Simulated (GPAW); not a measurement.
An input for GPAW 26.7.0 (Al2O3 (Corundum)):

```python
import json
import numpy as np
from gpaw.mpi import world
from gpaw.response.g0w0 import G0W0

gw = G0W0('full.gpw',
    filename='gw',
    kpts=[0],
    bands=(22, 26),
    ecut=60,
    nbands=89,
    integrate_gamma='WS',
    ppa=True)
gw.calculate()
res = {mode: {k: v for k, v in r.items() if k != 'sigma_eskwn'}
       for mode, r in gw.all_results.items()}

if world.rank == 0:
    with open('result.json', 'w') as f:
        json.dump(res, f, default=lambda x: x.tolist())
```

```sh
mpirun -n 8 gpaw python run.py
```

The stored states that it reads are on a 4×4×4 mesh. Symmetry: R-3c, No. 167, trigonal system. The conventional cell has a = 4.760 Å, b = 4.760 Å, c = 12.996 Å, α = 90.00°, β = 90.00°, γ = 120.00°. Nearest to Al lie 6 O at 1.85 to 1.97 Å. O has 4 Al at 1.85 to 1.97 Å nearest. Farther neighbours and most contacts between anions are not listed.

Question: Estimate wall time and host memory on 8 MPI ranks of Arm Neoverse V2, shared host.

It took 64 s; on shared hardware allow 32 s to 2.1 min. Peak host memory was 2.6 GiB.

The screening grows as filled bands × empty bands × pairs of k points, times the square of the screening basis for the matrix.

[Paths, hosts, dates, memory and timing lines, banners, echoed tables and standing remarks are left out of the program output.]

[Logs are printed without paths, hosts, clocks, repeated set-up lines and the standing remarks that a program may print on its own settings, such as how far it seeks lower states.]

[Runs of the session that timed out or met a known fault of the program may be left out.]

[Hosts, paths, dates, database ids (printed as entryN), source tags and the programs' standing remarks are cut or masked in the printed files.]
